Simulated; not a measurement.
**Formation energy and levels of the substitutional impurity P_F in RaF2 (Fm-3m)**

Charge states of P_F in RaF2 (Fm-3m), set against the band edges. Model: a cell of 48 host atoms with 1 F taken out and 1 P put in.

Program: an electronic-structure code. Level of theory: place-levels on PBEsol runs: charge-transition levels and formation energies with image-charge correction and potential alignment at the atomic sites. Results are calculated unless marked as measured.

Report form: the programs' logs are mostly left out.

In doubt: warnings of the run leave room for a lower electronic state (in some of the runs), so energies may not be the lowest and differences between runs may mislead.

## 1. The structure

The cell holds 48 atoms: 16 Ra, 31 F and 1 P. Its edges and angles: a = 10.965 Å, b = 10.965 Å, c = 10.965 Å, α = 109.5°, β = 109.5°, γ = 109.5°. It derives from RaF2 (space group Fm-3m). Nearest the centre at fractional (0.500, 0.750, 0.500): P28 at 0.00 Å, Ra7 at 2.74 Å, Ra12 at 2.74 Å, Ra16 at 2.74 Å, Ra9 at 2.74 Å, F43 at 3.17 Å, F40 at 3.17 Å, F39 at 3.17 Å.

The host's dielectric constants go in as inputs: 2.45 for the electrons alone, 8.44 with the ions, from a response run on this crystal (DFPT, PBEsol) at that run's own cell.

The cell's shortest repeat is 11.0 Å.

## 2. Charge states

A transition level is the Fermi level at which two charge states cost the same, so each charge needs its own total energy, at its own relaxed structure.

Random displacements of about 0.05 Å break the site symmetry at the start, so that the relaxation can reach a distorted minimum if there is one. Forces are taken at one point at (¼, ¼, ¼). The cell holds 2 electrons more than the neutral one, with a uniform background that keeps it neutral on the whole.

The sampling was tested on the host first: at the k-points planned (1x1x1 shifted 0.25 0.25 0.25) its energy lies 0.000 eV an atom from the dense-mesh value, under the bound of 0.02 eV set for this test; that bounds the host's error, not the defect's.

One state's input; the others differ in charge, spin, start and seed, and in occupations where the table says so.

File qm2.relax/input.yaml:

```yaml
crystal:
  lattice:
    - [-6.33056001, 6.33056001, 6.33056001]
    - [6.33056001, -6.33056001, 6.33056001]
    - [6.33056001, 6.33056001, -6.33056001]
  atoms:
    - { symbol: Ra, position: [0.0, 0.0, 0.0] }
    - { symbol: Ra, position: [0.0, 0.25, 0.75] }
[... 4 atom lines left out ...]
    - { symbol: Ra, position: [0.25, 0.5, 0.25] }
[... 1 atom line left out ...]
    - { symbol: Ra, position: [0.5, 0.0, 0.5] }
[... 2 atom lines left out ...]
    - { symbol: Ra, position: [0.5, 0.75, 0.75] }
[... 3 atom lines left out ...]
    - { symbol: Ra, position: [0.75, 0.75, 0.5] }
[... 4 atom lines left out ...]
    - { symbol: F, position: [0.25, 0.0, 0.5] }
    - { symbol: F, position: [0.25, 0.25, 0.25] }
    - { symbol: F, position: [0.25, 0.5, 0.0] }
    - { symbol: F, position: [0.25, 0.75, 0.75] }
    - { symbol: F, position: [0.5, 0.0, 0.25] }
[... 1 atom line left out ...]
    - { symbol: F, position: [0.5, 0.5, 0.75] }
    - { symbol: P, position: [0.5, 0.75, 0.5] }
    - { symbol: F, position: [0.75, 0.0, 0.0] }
    - { symbol: F, position: [0.75, 0.25, 0.75] }
[... 1 atom line left out ...]
    - { symbol: F, position: [0.75, 0.75, 0.25] }
[... 6 atom lines left out ...]
    - { symbol: F, position: [0.25, 0.5, 0.5] }
    - { symbol: F, position: [0.25, 0.75, 0.25] }
    - { symbol: F, position: [0.5, 0.0, 0.75] }
[... 1 atom line left out ...]
    - { symbol: F, position: [0.5, 0.5, 0.25] }
[... 1 atom line left out ...]
    - { symbol: F, position: [0.75, 0.0, 0.5] }
[... 2 atom lines left out ...]
    - { symbol: F, position: [0.75, 0.75, 0.75] }
  host:
    repeats: [1, 1, 1]
    atoms:
      - { symbol: Ra, position: [0.0, 0.0, 0.0] }
      - { symbol: Ra, position: [0.0, 0.25, 0.75] }
      # ... 46 more atoms of the perfect host
total_charge: -2
basis:
  ecutwfc: 420
  xc_grid: 2
hamiltonian:
  xc: pbesol
kpoints:
  mp_grid: { grid: [1, 1, 1], shift: [0.25, 0.25, 0.25] }
scf:
  occupations: { method: fixed }
  max_iter: 80
output:
  forces: true
  charged_corrections:
    epsilon: 2.45
    static_epsilon: 8.44
    defect_position: [0.5, 0.75, 0.5]
relax:
  f_tol: 0.03
  max_steps: 80
  random_displacement: { amplitude: 0.05, seed: 5821 }
checkpoint:
  write: "../qm2.relax.run"
  compress: false
  write_wavefunctions: true
  write_every: 100000
```

The run is started by

```bash
> dft run input.yaml --threads 4 --pin off --max-ram 7536MiB --backend cpu --events-out ev --progress --plain --runs-dir out
```

The run of this state that the levels use, under PBEsol:

File qm2.point/input.yaml:

```yaml
crystal:
  checkpoint: "../qm2.relax.run"
  host: checkpoint
total_charge: -2
basis:
  ecutwfc: 420
  xc_grid: 2
hamiltonian:
  xc: pbesol
kpoints:
  mp_grid: { grid: [1, 1, 1], shift: [0.25, 0.25, 0.25] }
scf:
  occupations: { method: fermi_dirac, width: 0.01 }
  max_iter: 80
output:
  forces: true
  eigenvalues: true
  charged_corrections:
    epsilon: 2.45
    static_epsilon: 8.44
    defect_position: [0.5, 0.75, 0.5]
  eigenstates: { localisation: true }
  populations: true
checkpoint:
  read: "../qm2.relax.run"
  write: "../qm2.point.run"
  compress: false
  write_wavefunctions: false
  write_every: 100000
```

Relaxations under PBEsol at one point at (¼, ¼, ¼); times on 4 threads of Arm Neoverse V1, shared host:

```csv
charge,moment (μB),occupations,outcome,steps,largest displacement against the far atoms (Å),time
−2,0,fixed,converged,5,0.23,94 s
−1,1,fixed,converged,7,0.19,5.9 min
0,0,fixed,not converged,-,-,89 s
0,0,fermi-dirac,converged,4,0.26,4.2 min
0,2,fixed,converged,19,0.28,15 min
```

Single points under PBEsol at one point at (¼, ¼, ¼); times on 4 threads of Arm Neoverse V1, shared host:

```csv
charge,moment (μB),occupations,outcome,time
−2,0,fermi-dirac,converged,17 s
−1,1,fermi-dirac,converged,43 s
0,0,fermi-dirac,converged,25 s
0,2,fermi-dirac,converged,42 s
```

Distances (Å) from P28 to the nearest atoms after relaxation with PBEsol:

```csv
charge,moment (μB),1.,2.,3.,4.,5.,6.
−2,0,Ra 2.87,Ra 2.87,Ra 2.87,Ra 2.87,F 3.39,F 3.39
−1,1,Ra 2.82,Ra 2.96,Ra 2.96,Ra 2.97,F 3.29,F 3.29
0,0,Ra 3.00,Ra 3.00,Ra 3.00,Ra 3.00,F 3.20,F 3.20
0,2,Ra 3.01,Ra 3.01,Ra 3.01,Ra 3.01,F 3.13,F 3.14
```

## 3. Placing the levels, PBEsol

A charged cell interacts with its images and the background, and its potential has another zero than the host's. place-levels removes the first by a point-charge model, screened by the static dielectric constant since the ions have relaxed around the charge, and the second by comparing potentials at atoms far from the defect.

The host is a run of the defect-free crystal in the same cutoffs, grids and k-points, so that basis and sampling errors cancel in part in the differences. Its band edges come from a run of the primitive cell that searches the zone for them. Chemical potentials are energies per atom of F (F2 molecule) and P (black phosphorus), run with the same functional and cutoff.

File levels.point.yaml:

```yaml
host:
  run: host.point.run
  levels_from: { run: edges.point.run }
states: [qm2.point.run, qm1_M1.point.run, q0.point.run, q0_M2.point.run]
geometry_from:
  qm2.point.run: qm2.relax.run
  qm1_M1.point.run: qm1_M1.relax.run
  q0.point.run: q0.relax_smeared.run
  q0_M2.point.run: q0_M2.relax.run
chemical_potentials:
  F:
    energy: -797.642924
    dataset: <sha256 of the dataset>
  P:
    energy: -740.035931
    dataset: <sha256 of the dataset>
epsilon: 2.45
static_epsilon: 8.44
vertical:
  - { from: qm2.point.run, to: qm2.point_neutral.run }
  - { from: qm1_M1.point.run, to: qm1_M1.point_neutral.run }
```

The run is started by

```bash
> dft place-levels levels.point.yaml -- --threads 4 --pin off --max-ram 7536MiB
```

It took 0.39 s on 4 threads of Arm Neoverse V1, shared host.

Under PBEsol the gap is 6.00 eV, (0/−1) 4.35, (−1/−2) 5.37 eV.

Levels between the charges placed, in eV above the valence top:

```csv
,gap (eV),(0/−1),(−1/−2)
PBEsol,6.00,4.35,5.37
```

Corrections by state:

```csv
charge,moment (μB),image terms and alignment (eV),band filling (eV),ε used,"over the lowest of its charge, as the program ranks them, band filling apart (eV)"
0,2.0,0.000,-,-,0.000
−1,1.0,0.196,-,8.44,0.000
−2,0.0,0.848,-,8.44,0.000
0,0.0,0.000,-,-,0.646
```

The charged structures listed were also run neutral, and place-levels reads from each pair, by the potential or the spins, how wide the charge is by which they differ; that can be the carrier of either run.

```csv
charge,rms radius (Å),spread where it is widest against the cell (Å),wide from (Å),reading
−1,2.1,1.26,1.55,narrow
−2,2.1,1.22,1.55,narrow
```

The neutral runs of these pairs need not share the spin of the lowest neutral state, and very wide values only mean spread over the cell.

From the program's caveats on the states, each cut to its opening words:

- charge 0 (2 μB): its alignment with the host at atomic sites is doubtful: the mean over the far sites moves by -0.2711 eV from their farther parts to their nearer, more than [...]
- charge 0 (2 μB), −1 (1 μB): flagged: stability check not made
- charge −1 (1 μB): its alignment with the host at atomic sites is doubtful: the mean over the far sites moves by -0.1363 eV from their farther parts to their nearer, more than [...]
- charge −2: it parts from the run that its charge is read beside by 2 carriers, of which the mean alone is read, by its potential at epsilon 2.45, taken for that of held [...]
- charge 0: its alignment with the host at atomic sites is doubtful: the mean over the far sites moves by -0.2719 eV from their farther parts to their nearer, more than [...]

The host's formation energy from the elements is -3.784 eV per atom; it sets how far the chemical potentials can move.

Limit set by the element alone; other compounds of these elements are not counted. Chemical potentials from the elements' reference states: F 0.00 eV, Ra -11.35 eV, P 0.00 eV. Formation energies (F-rich), with the Fermi level at the valence top and at the conduction bottom (gap 6.00 eV):

```csv
charge,at valence top (eV),at conduction bottom (eV),correction included (eV)
0,8.84,8.84,0.00
−1,13.19,7.19,0.20
−2,18.56,6.56,0.85
```

(Fermi level (eV), lowest formation energy (eV)): (0.00, 8.84), (0.54, 8.84), (1.09, 8.84), (1.63, 8.84), (2.18, 8.84), (2.72, 8.84), (3.27, 8.84), (3.82, 8.84), (4.36, 8.83), (4.91, 8.28), (5.45, 7.65), (6.00, 6.56)

Limit set by the element alone; other compounds of these elements are not counted. Chemical potentials from the elements' reference states: Ra 0.00 eV, F -5.68 eV, P 0.00 eV. Formation energy by charge state (Ra-rich; gap 6.00 eV):

```csv
charge,at valence top (eV),at conduction bottom (eV),correction included (eV)
0,3.16,3.16,0.00
−1,7.51,1.51,0.20
−2,12.89,0.89,0.85
```

```
Fermi level (eV)  lowest formation energy (eV)
            0.00                          3.16
            0.54                          3.16
            1.09                          3.16
            1.63                          3.16
            2.18                          3.16
            2.72                          3.16
            3.27                          3.16
            3.82                          3.16
            4.36                          3.15
            4.91                          2.60
            5.45                          1.98
            6.00                          0.89
```

## 4. Levels against the band edges, r2SCAN

r2SCAN on the same structure is run to see how far the result rests on the functional, though not on the errors that semilocal functionals share.

File qm2.r2scan/input.yaml:

```yaml
crystal:
  checkpoint: "../qm2.relax.run"
  host: checkpoint
total_charge: -2
basis:
  ecutwfc: 500
  xc_grid: 2
hamiltonian:
  xc: r2scan
kpoints:
  mp_grid: { grid: [1, 1, 1], shift: [0.25, 0.25, 0.25] }
scf:
  occupations: { method: fermi_dirac, width: 0.01 }
  max_iter: 80
output:
  forces: true
  eigenvalues: true
  charged_corrections:
    epsilon: 2.45
    static_epsilon: 8.44
    defect_position: [0.5, 0.75, 0.5]
checkpoint:
  write: "../qm2.r2scan.run"
  compress: false
  write_wavefunctions: false
  write_every: 100000
```

Elapsed: 58 s, on 4 threads; peak memory 3.7 GiB; 3.7 min of CPU time.

File levels.r2scan.yaml:

```yaml
host:
  run: host.r2scan.run
  levels_from: { run: edges.r2scan.run }
states: [qm2.r2scan.run, qm1_M1.r2scan.run, q0.r2scan.run, q0_M2.r2scan.run]
geometry_from:
  qm2.r2scan.run: qm2.relax.run
  qm1_M1.r2scan.run: qm1_M1.relax.run
  q0.r2scan.run: q0.relax_smeared.run
  q0_M2.r2scan.run: q0_M2.relax.run
chemical_potentials:
  F:
    energy: -806.855705
    dataset: <sha256 of the dataset>
  P:
    energy: -759.163824
    dataset: <sha256 of the dataset>
```

The run is started by

```bash
> dft place-levels levels.r2scan.yaml -- --threads 4 --pin off --max-ram 7536MiB
```

Wall time 0.25 s (4 threads).

Under r2SCAN the gap is 6.71 eV, (0/−1) 4.90, (−1/−2) 6.04 eV; the stage before (PBEsol) gave a gap of 6.00 eV and levels within 0.66 eV of these.

## 5. Another choice

In this try the input is made faulty on purpose, to show what that does.

A choice is tested by changing it alone.

levels.try0.yaml is levels.point.yaml with these lines changed:

```diff
+defect_position:
+  qm2.point.run: [0.62, 0.87, 0.62]
+  qm1_M1.point.run: [0.62, 0.87, 0.62]
```

The run is started by

```bash
> dft place-levels levels.try0.yaml -- --threads 4 --pin off --max-ram 7536MiB
```

Wall time 0.38 s (4 threads of Arm Neoverse V1, shared host).

The change: the charge placed away from the defect.

Levels in eV above the valence top; the changed ones are not the defect's:

```csv
,gap (eV),(0/−1),(−1/−2)
changed,6.00,4.31,5.28
as set up,6.00,4.35,5.37
```

The largest shift is 0.09 eV.

## 6. The ladder

Levels between neighbouring charges, in eV above each run's own valence top:

```csv
,gap (eV),(0/−1),(−1/−2),CPU time a state at this stage (restarts are quicker than cold starts)
"PBEsol, (¼, ¼, ¼)",6.00,4.35,5.37,2 min
"r2SCAN on PBEsol structures, (¼, ¼, ¼)",6.71,4.90,6.04,9.1 min
```

## 7. What came out

| Item | Value |
| --- | --- |
| gap of the host | 6.00 eV (PBEsol) |
| level (0/minus 1) | 4.35 eV above the valence top |
| level (minus 1/minus 2) | 5.37 eV above the valence top |
| lowest of the charges placed, just above the valence top (0.02 eV) | 0 |
| lowest of the charges placed, just below the conduction bottom (0.02 eV) | −2 |
| lowest formation energy at mid-gap of the charges run, F-rich | 8.84 eV |
| lowest formation energy at mid-gap of the charges run, Ra-rich | 3.16 eV |

**Reading.** Of the charges placed (−2, −1 and 0), the lowest changes at 4.35 eV (0/−1) and 5.37 eV (−1/−2) above the valence top, in a gap of 6.00 eV. (−1/−2) lies nearer to a band edge than the share of the finite-size correction in it (0.65 eV), and that correction holds for a localised charge alone. Charges above 0 and below −2 were not placed, so these runs say nothing of levels that involve them. States placed: 0 at 2 μB and 0 μB; −1 at 1 μB; −2 at 0 μB. Other spin states or structures, where not listed, weren't placed. P is taken at its element; compounds, which aren't counted here, bound the chemical potentials and would shift these formation energies. The program doubts the alignment of potentials for at least one state, a sign that the cell is small. What this leaves open: one k-point off the zone centre stands for the whole zone; PBEsol makes the gap too small and tends to spread out bound carriers; where a gas molecule sets a chemical potential or the host's formation energy, its binding is uncorrected; spin–orbit coupling, which can matter with heavy atoms, is left out.

[Logs are printed without paths, hosts, clocks, repeated set-up lines and the standing remarks that a program may print on its own settings, such as how far it seeks lower states.]

[Hosts, paths, dates, database ids (printed as entryN), source tags and the programs' standing remarks are cut or masked in the printed files.]

[Where a table of states has a column of steps, it counts the stored structures, which are thinned; the runs took as many ionic steps or more.]

[A defect's name tells the site on which it was built; relaxed atoms can leave that site.]

[For some hosts the program warned that the k-mesh of the response run may be too coarse for force constants and the static dielectric constant; such warnings are not shown here.]
